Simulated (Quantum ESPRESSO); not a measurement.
# LaCo2P2: which magnetic order is lowest

Aim: find out which collinear order of LaCo2P2 costs least.

Main program and level: Quantum ESPRESSO 7.5; PBE; plane waves with GBRV 1.5 PBE potentials, no spin-orbit coupling.

The experiments to compare with:

“Co-existence of short- and long-range magnetic order in LaCo2P2” (2021, arxiv:2107.02560) quotes from earlier work for LaCo2P2, tetragonal ThCr2Si2-type (polycrystalline, earlier study): moment (ordered moment per Co, perpendicular to [001]) 0.44 ± 0.03 μB [Literature value from an earlier neutron study; in-plane direction not resolved by powder …].

This is a report of a sequence of runs, with most program output left out.

### 1. The structure

Symmetry: I4/mmm, No. 139, tetragonal system. The conventional cell has a = 3.800 Å, b = 3.800 Å, c = 11.014 Å, α = 90.00°, β = 90.00°, γ = 90.00°. Nearest to La lie 8 P at 3.15 Å and 8 Co at 3.35 Å. Nearest to Co lie 4 P at 2.20 Å and 4 Co at 2.69 Å and 4 La at 3.35 Å. Nearest to P lie 4 Co at 2.20 Å and 4 La at 3.15 Å. Farther neighbours are not listed.

The cell comes from Materials Project 2023-11-01, a database of computed structures, and need not be the stable phase.

### 2. Run 1, typed as ferro ++

The signs are those of the starting moments on the seeded atoms, the atoms that are given a moment.

The input, pw.in:

```
&CONTROL
  calculation = 'scf'
  prefix = 'pwscf'
  outdir = './tmp'
  pseudo_dir = './pseudo'
  disk_io = 'nowf'
  tprnfor = .true.
  tstress = .true.
/
&SYSTEM
  ibrav = 0
  celldm(1) = 8
  nat = 5
  ntyp = 3
  ecutwfc = 40
  ecutrho = 280
  nbnd = 39
  occupations = 'smearing'
  smearing = 'fd'
  degauss = 0.00734986
  nspin = 2
  starting_magnetization(1) = 0
  starting_magnetization(2) = 0.1176
  starting_magnetization(3) = 0
/
&ELECTRONS
  conv_thr = 1d-08
  electron_maxstep = 150
  mixing_beta = 0.3
/
ATOMIC_SPECIES
La    138.9055 la_pbe_v1.uspp.F.UPF
Co     58.9332 co_pbe_v1.2.uspp.F.UPF
P      30.9738 p_pbe_v1.5.uspp.F.UPF
CELL_PARAMETERS alat
  -0.4488546757941    0.4488546757941    1.3008520395518
   0.4488546757941   -0.4488546757941    1.3008520395518
   0.4488546757941    0.4488546757941   -1.3008520395518
ATOMIC_POSITIONS crystal
La      0.0000000000    0.0000000000    0.0000000000
Co      0.7500000000    0.2500000000    0.5000000000
Co      0.2500000000    0.7500000000    0.5000000000
P       0.3503490900    0.3503490900    0.0000000000
P       0.6496509100    0.6496509100    0.0000000000
K_POINTS automatic
14 14 14 0 0 0
```

The run is started by

```bash
> OMP_NUM_THREADS=1 mpirun -n 4 pw.x -nk 4 -in pw.in > pw.out
```

Wall time 13 min (4 MPI ranks of Arm Neoverse V2, shared host); peak memory 1.2 GiB; 50 min of CPU time.

Spin moment in the atom's sphere by atom:

| atom | spin moment in the atom's sphere (μB) |
| --- | --- |
| La1 | 0.012 |
| Co2 | 0.490 |
| Co3 | 0.490 |
| P4 | 0.005 |
| P5 | 0.005 |

This step gave:

```yaml
smearing_term_ts: 0.1211 eV
pressure: 1.854 GPa
magnetization: 1.013 μB
absolute_magnetization: 1.126 μB
final_state: ferromagnetic
```

Spin density in the ac plane of the conventional cell at fractional y = 0.000, with atoms of La and Co and P within 0.2 Å of it.

Values in e/Å³, 24 rows by 14 columns, each cell a mean:
```
0.0 0.0 0.0 0.0 0.0 0.0 0.0 0.0 0.0 0.0 0.0 0.0 0.0 0.0
0.0 0.0 0.0 0.0 0.0 0.0 0.0 0.0 0.0 0.0 0.0 0.0 0.0 0.0
0.0 0.0 0.0 0.0 0.0 0.0 0.0 0.0 0.0 0.0 0.0 0.0 0.0 0.0
0.0 0.0 0.0 0.0 0.0 0.0 0.0 0.0 0.0 0.0 0.0 0.0 0.0 0.0
0.0 0.0 0.0 0.0 0.0 0.0 0.1 0.2 0.1 0.0 0.0 0.0 0.0 0.0
0.0 0.0 0.0 0.0 0.0 0.1 0.7 1.2 0.4 0.0 0.0 0.0 0.0 0.0
0.0 0.0 0.0 0.0 0.0 0.1 0.4 0.7 0.2 0.0 0.0 0.0 0.0 0.0
0.0 0.0 0.0 0.0 0.0 0.0 0.0 0.1 0.0 0.0 0.0 0.0 0.0 0.0
0.0 0.0 0.0 0.0 0.0 0.0 0.0 0.0 0.0 0.0 0.0 0.0 0.0 0.0
0.0 0.0 0.0 0.0 0.0 0.0 0.0 0.0 0.0 0.0 0.0 0.0 0.0 0.0
0.0 0.0 0.0 0.0 0.0 0.0 0.0 0.0 0.0 0.0 0.0 0.0 0.0 0.0
0.0 0.0 0.0 0.0 0.0 0.0 0.0 0.0 0.0 0.0 0.0 0.0 0.0 0.0
0.0 0.0 0.0 0.0 0.0 0.0 0.0 0.0 0.0 0.0 0.0 0.0 0.0 0.0
0.0 0.0 0.0 0.0 0.0 0.0 0.0 0.0 0.0 0.0 0.0 0.0 0.0 0.0
0.0 0.0 0.0 0.0 0.0 0.0 0.0 0.0 0.0 0.0 0.0 0.0 0.0 0.0
0.0 0.0 0.0 0.0 0.0 0.0 0.0 0.0 0.0 0.0 0.0 0.0 0.0 0.0
0.0 0.0 0.0 0.0 0.0 0.0 0.1 0.2 0.1 0.0 0.0 0.0 0.0 0.0
0.0 0.0 0.0 0.0 0.0 0.1 0.7 1.2 0.4 0.0 0.0 0.0 0.0 0.0
0.0 0.0 0.0 0.0 0.0 0.1 0.4 0.7 0.2 0.0 0.0 0.0 0.0 0.0
0.0 0.0 0.0 0.0 0.0 0.0 0.0 0.1 0.0 0.0 0.0 0.0 0.0 0.0
0.0 0.0 0.0 0.0 0.0 0.0 0.0 0.0 0.0 0.0 0.0 0.0 0.0 0.0
0.0 0.0 0.0 0.0 0.0 0.0 0.0 0.0 0.0 0.0 0.0 0.0 0.0 0.0
0.0 0.0 0.0 0.0 0.0 0.0 0.0 0.0 0.0 0.0 0.0 0.0 0.0 0.0
0.0 0.0 0.0 0.0 0.0 0.0 0.0 0.0 0.0 0.0 0.0 0.0 0.0 0.0
```
Columns run along a (3.8 Å), rows up along c (11.0 Å), edges of the conventional cell, whose origin can differ from the input's. Atoms in or near the plane, at fractional coordinates: La at (0.00, 0.00), Co at (0.50, 0.75), Co at (0.50, 0.25), P at (0.00, 0.35), P at (0.00, 0.65).

Valence density in the ac plane of the conventional cell at fractional y = 0.000, with atoms of La and Co and P within 0.2 Å of it. It is the smooth field of the valence electrons, not physical close to the nuclei.

Ten steps, logarithmic in the rise over the least value, from '_' (0 e/Å³) to '@' (36 e/Å³), each cell a mean:
```
::--==--::::::::::::----==--
------::::::::::::::::------
::::::::::::::::::::::::::::
::::::::::::::::::::::::::::
::::::::::==++**++--::::::::
::::::::--**@@@@%%++--::::::
::::::::--**%%@@##==--::::::
::::----::----==----::----::
--::--::::::::::::::::--::--
::::::::::::::::::::::::::::
::::::::::::::::::::::::::::
::::::::::::::::::::::::::::
::::::::::::::::::::::::::::
::::::::::::::::::::::::::::
::::::::::::::::::::::::::::
--::----::::::::::::::--::--
::::------==++**++--------::
::::::::--**@@@@%%++--::::::
::::::::--**%%@@##==::::::::
::::::::::----==--::::::::::
::::::::::::::::::::::::::::
--::::::::::::::::::::::::--
====----::::::::::::::--====
__--==--::::::::::::--==--..
```
Columns run along a (3.8 Å), rows up along c (11.0 Å), edges of the conventional cell, whose origin can differ from the input's. Atoms in or near the plane, at fractional coordinates: La at (0.00, 0.00), Co at (0.50, 0.75), Co at (0.50, 0.25), P at (0.00, 0.35), P at (0.00, 0.65).

### 3. Run 2 (antiferro +−)

Changes to pw.in since step 2:

```diff
@@ -13,6 +13,6 @@
   nat = 5
-  ntyp = 3
+  ntyp = 4
   ecutwfc = 40
   ecutrho = 280
-  nbnd = 39
+  nbnd = 37
   occupations = 'smearing'
@@ -23,3 +23,4 @@
   starting_magnetization(2) = 0.1176
-  starting_magnetization(3) = 0
+  starting_magnetization(3) = -0.1176
+  starting_magnetization(4) = 0
 /
@@ -32,3 +33,4 @@
 La    138.9055 la_pbe_v1.uspp.F.UPF
-Co     58.9332 co_pbe_v1.2.uspp.F.UPF
+Co1    58.9332 co_pbe_v1.2.uspp.F.UPF
+Co2    58.9332 co_pbe_v1.2.uspp.F.UPF
 P      30.9738 p_pbe_v1.5.uspp.F.UPF
@@ -40,4 +42,4 @@
 La      0.0000000000    0.0000000000    0.0000000000
-Co      0.7500000000    0.2500000000    0.5000000000
-Co      0.2500000000    0.7500000000    0.5000000000
+Co1     0.7500000000    0.2500000000    0.5000000000
+Co2     0.2500000000    0.7500000000    0.5000000000
 P       0.3503490900    0.3503490900    0.0000000000
```

Elapsed: 16 min, on 4 MPI ranks; peak memory 1.5 GiB.

Spin moment in the atom's sphere by atom:

```csv
atom,spin moment in the atom's sphere (μB)
La1,0.0000
Co2,-0.0001
Co3,0.0001
P4,0.0000
P5,0.0000
```

This step gave:

```
smearing term TS       : 0.1704 eV
pressure               : 1.553 GPa
magnetization          : 0 μB
absolute magnetization : 0 μB
final state            : non-magnetic
```

Valence density in the ac plane of the conventional cell at fractional y = 0.000, with atoms of La and Co and P within 0.2 Å of it. It is the smooth field of the valence electrons, not physical close to the nuclei.

Ten steps, logarithmic in the rise over the least value, from '0' (0 e/Å³) to '9' (36 e/Å³), each cell a mean:
```
23432222223343
33322222222333
22222222222222
22222222222222
22222456532222
22223699853222
22223689743222
22332334332332
32322222222323
22222222222222
22222222222222
22222211222222
22222222222222
22222222222222
22222222222222
32332222222323
22333456533332
22223699853222
22223689742222
22222334322222
22222222222222
32222222222223
44332222222344
03432222223431
```
Columns run along a (3.8 Å), rows up along c (11.0 Å), edges of the conventional cell, whose origin can differ from the input's. Atoms in or near the plane, at fractional coordinates: La at (0.00, 0.00), Co at (0.50, 0.75), Co at (0.50, 0.25), P at (0.00, 0.35), P at (0.00, 0.65).

### 4. Run 3, typed as antiferro q=(1/2,1/2,1/2) +−+−

This order needs a doubled cell of 10 atoms. The wavevector q is in fractions of the reciprocal vectors of the crystal's primitive cell, as the cells of these inputs are built from it; moments change sign between cells as cos(2π q·R).

The input, pw.in:

```
&CONTROL
  calculation = 'scf'
  prefix = 'pwscf'
  outdir = './tmp'
  pseudo_dir = './pseudo'
  disk_io = 'nowf'
  tprnfor = .true.
  tstress = .true.
/
&SYSTEM
  ibrav = 0
  celldm(1) = 8
  nat = 10
  ntyp = 4
  ecutwfc = 40
  ecutrho = 280
  nbnd = 70
  occupations = 'smearing'
  smearing = 'fd'
  degauss = 0.00734986
  nspin = 2
  starting_magnetization(1) = 0
  starting_magnetization(2) = 0.1176
  starting_magnetization(3) = -0.1176
  starting_magnetization(4) = 0
/
&ELECTRONS
  conv_thr = 2d-08
  electron_maxstep = 150
  mixing_beta = 0.3
/
ATOMIC_SPECIES
La    138.9055 la_pbe_v1.uspp.F.UPF
Co1    58.9332 co_pbe_v1.2.uspp.F.UPF
Co2    58.9332 co_pbe_v1.2.uspp.F.UPF
P      30.9738 p_pbe_v1.5.uspp.F.UPF
CELL_PARAMETERS alat
  -0.8977093515882    0.8977093515882    2.6017040791036
   0.0000000000000    0.0000000000000    2.6017040791036
   0.0000000000000    0.8977093515882    0.0000000000000
ATOMIC_POSITIONS crystal
La      0.0000000000    0.0000000000    0.0000000000
La      0.5000000000    0.0000000000    0.0000000000
Co1     0.0000000000    0.2500000000    0.5000000000
Co2     0.5000000000    0.2500000000    0.5000000000
Co1     0.5000000000    0.7500000000    0.5000000000
Co2     0.0000000000    0.7500000000    0.5000000000
P       0.0000000000    0.3503490900    0.0000000000
P       0.5000000000    0.3503490900    0.0000000000
P       0.0000000000    0.6496509100    0.0000000000
P       0.5000000000    0.6496509100    0.0000000000
K_POINTS automatic
7 14 14 0 0 0
```

It took 37 min on 4 MPI ranks; peak memory 2.9 GiB; 2.4 h of CPU time.

Spin moment in the atom's sphere by atom:

```
atom  spin moment in the atom's sphere (μB)
 La1                                  0.000
 La2                                  0.000
 Co3                                  0.481
 Co4                                 -0.480
 Co5                                  0.481
 Co6                                 -0.480
  P7                                  0.001
  P8                                 -0.001
  P9                                 -0.001
 P10                                  0.001
```

Read from the output:

```
smearing term TS       : 0.2433 eV
pressure               : 1.964 GPa
magnetization          : 0 μB
absolute magnetization : 2.157 μB
final state            : antiferromagnetic
```

### 5. Start 4: no spin polarisation

The input, pw.in:

```
&CONTROL
  calculation = 'scf'
  prefix = 'pwscf'
  outdir = './tmp'
  pseudo_dir = './pseudo'
  disk_io = 'nowf'
  tprnfor = .true.
  tstress = .true.
/
&SYSTEM
  ibrav = 0
  celldm(1) = 8
  nat = 5
  ntyp = 3
  ecutwfc = 40
  ecutrho = 280
  nbnd = 37
  occupations = 'smearing'
  smearing = 'fd'
  degauss = 0.00734986
/
&ELECTRONS
  conv_thr = 1d-08
  electron_maxstep = 150
  mixing_beta = 0.3
/
ATOMIC_SPECIES
La    138.9055 la_pbe_v1.uspp.F.UPF
Co     58.9332 co_pbe_v1.2.uspp.F.UPF
P      30.9738 p_pbe_v1.5.uspp.F.UPF
CELL_PARAMETERS alat
  -0.4488546757941    0.4488546757941    1.3008520395518
   0.4488546757941   -0.4488546757941    1.3008520395518
   0.4488546757941    0.4488546757941   -1.3008520395518
ATOMIC_POSITIONS crystal
La      0.0000000000    0.0000000000    0.0000000000
Co      0.7500000000    0.2500000000    0.5000000000
Co      0.2500000000    0.7500000000    0.5000000000
P       0.3503490900    0.3503490900    0.0000000000
P       0.6496509100    0.6496509100    0.0000000000
K_POINTS automatic
14 14 14 0 0 0
```

The job ended after 5.7 min (4 MPI ranks; peak memory 1.1 GiB).

This step gave:

| Item | Value |
| --- | --- |
| smearing term TS | 0.1704 eV |
| pressure | 1.563 GPa |
| final state | non-magnetic (no spin polarisation) |

### 6. Ranking

An order is kept where moments of 0.15 μB or more survive with the typed signs; meshes match where a doubled cell samples the same k points as the first cell.

Orders:

| start | final state | typed order kept | energy over the lowest (meV a seeded atom) | largest site moment (μB) | net moment (μB a cell of the first run) | mesh matched | CPU time (s) |
| --- | --- | --- | --- | --- | --- | --- | --- |
| ferro ++ | ferromagnetic | yes | 0 | 0.4896 | 1.013 | yes | 3014 |
| antiferro +- | non-magnetic | no | 12.23 | 0 | 0 | yes | 3886 |
| antiferro q=(1/2,1/2,1/2) +-+- | antiferromagnetic | yes | 0.7334 | 0.4807 | 0 | yes | 8787 |
| no spin polarisation | non-magnetic | - | 12.18 | 0 | 0 | yes | 1372 |

### 7. Summary of results

| Item | Value |
| --- | --- |
| lowest state found | ferromagnetic (from ferro ++) |
| largest site moment | 0.490 μB |
| next state with moments | antiferromagnetic, 0.733 meV a seeded atom higher |
| state without moments | 12.2 meV a seeded atom higher |

The two lowest states lie so close that the mesh, the smearing, the functional or spin–orbit coupling could swap them. At this level spin polarisation gains little. 1 start lost its moments. Only these 4 starts were compared; other wavevectors, canted and longer-period orders were not. A computed site moment is spin alone and hangs on the region that is counted: the program's spheres do not touch and miss the tail of the moment. Measured moments hold any orbital part as well, and belong to the order of the sample, which need not be the order of this run. Energies are free energies at an electronic temperature of 1160 K, which lowers moments and differences where the moments are itinerant.

Comparison with the measured values:

| quantity | measured | in the sphere |
| --- | --- | --- |
| moment (Co) (μB) | 0.44 | 0.49 (+11.3 %) |

Measured values from arxiv:2107.02560 (2021).

How well it matches: The moment is off by +11.3 %. No cell relaxation is part of this session.

[Logs and program files are shortened in this print: banners, set-up blocks, solver, clock and traceback lines can be left out without a mark of their own.]

[Logs are printed without paths, hosts, clocks, repeated set-up lines and the standing remarks that a program may print on its own settings, such as how far it seeks lower states.]

[Hosts, paths, dates, database ids (printed as entryN), source tags and the programs' standing remarks are cut or masked in the printed files.]

[Where a cell is said to come from a database of computed structures, the database is the Materials Project.]
